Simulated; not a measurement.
**P-1 (COD entry) HgC4F6, size series (44 atoms): support functions against a reference**

The cell holds 44 atoms: 4 Hg, 16 C and 24 F. Cell: a = 9.912 Å, b = 11.466 Å, c = 6.394 Å, α = 104.6°, β = 109.3°, γ = 107.2°. It derives from HgC4F6 (P-1, COD entry), repeated 2×2×1. P-1 (COD entry) HgC4F6 (cell 4.956, 5.733, 6.394, 104.6, 109.3, 107.2), 2 x 2 x 1 conventional cells; ideal positions.

- method: Kohn-Sham DFT, PBE, PAW (set soft_2, large core), plane waves (and 2 further levels or steps)
- program: unnamed code
- settings of one run: cutoff 420 eV, 2×1×3 k-mesh, Fermi-Dirac occupations, smearing width 0.025 eV
- cost: 5 runs, 5.3 min in all on 4 threads of Arm Neoverse V1, shared host (the runs of this entry)
- notes: The program’s warnings: datasets by core. The levels lack spin–orbit coupling, which is large for the heavy elements here.
- free energy per atom: -1532.2500 eV/atom
- density: 3.987 g/cm³
- pressure: 8.07 GPa
- r.m.s. force component: 0.6009 eV/Å
- spacing of highest filled and lowest empty level: 3.613 eV
- wall time of the 4 DFT runs: 5.2 min

Against plane waves at 420 eV, the forces differ by 4.6 meV/Å (0.77 %) with support functions medium. At 44 atoms the fastest of the runs at a preset level, support functions low, takes roughly 5.0 times the time of plane waves (whose run also made extra analyses, so the like-for-like ratio is larger), in 11 SCF cycles against 11.

[Hosts, paths, dates, database ids (printed as entryN), source tags and the programs' standing remarks are cut or masked in the printed files.]
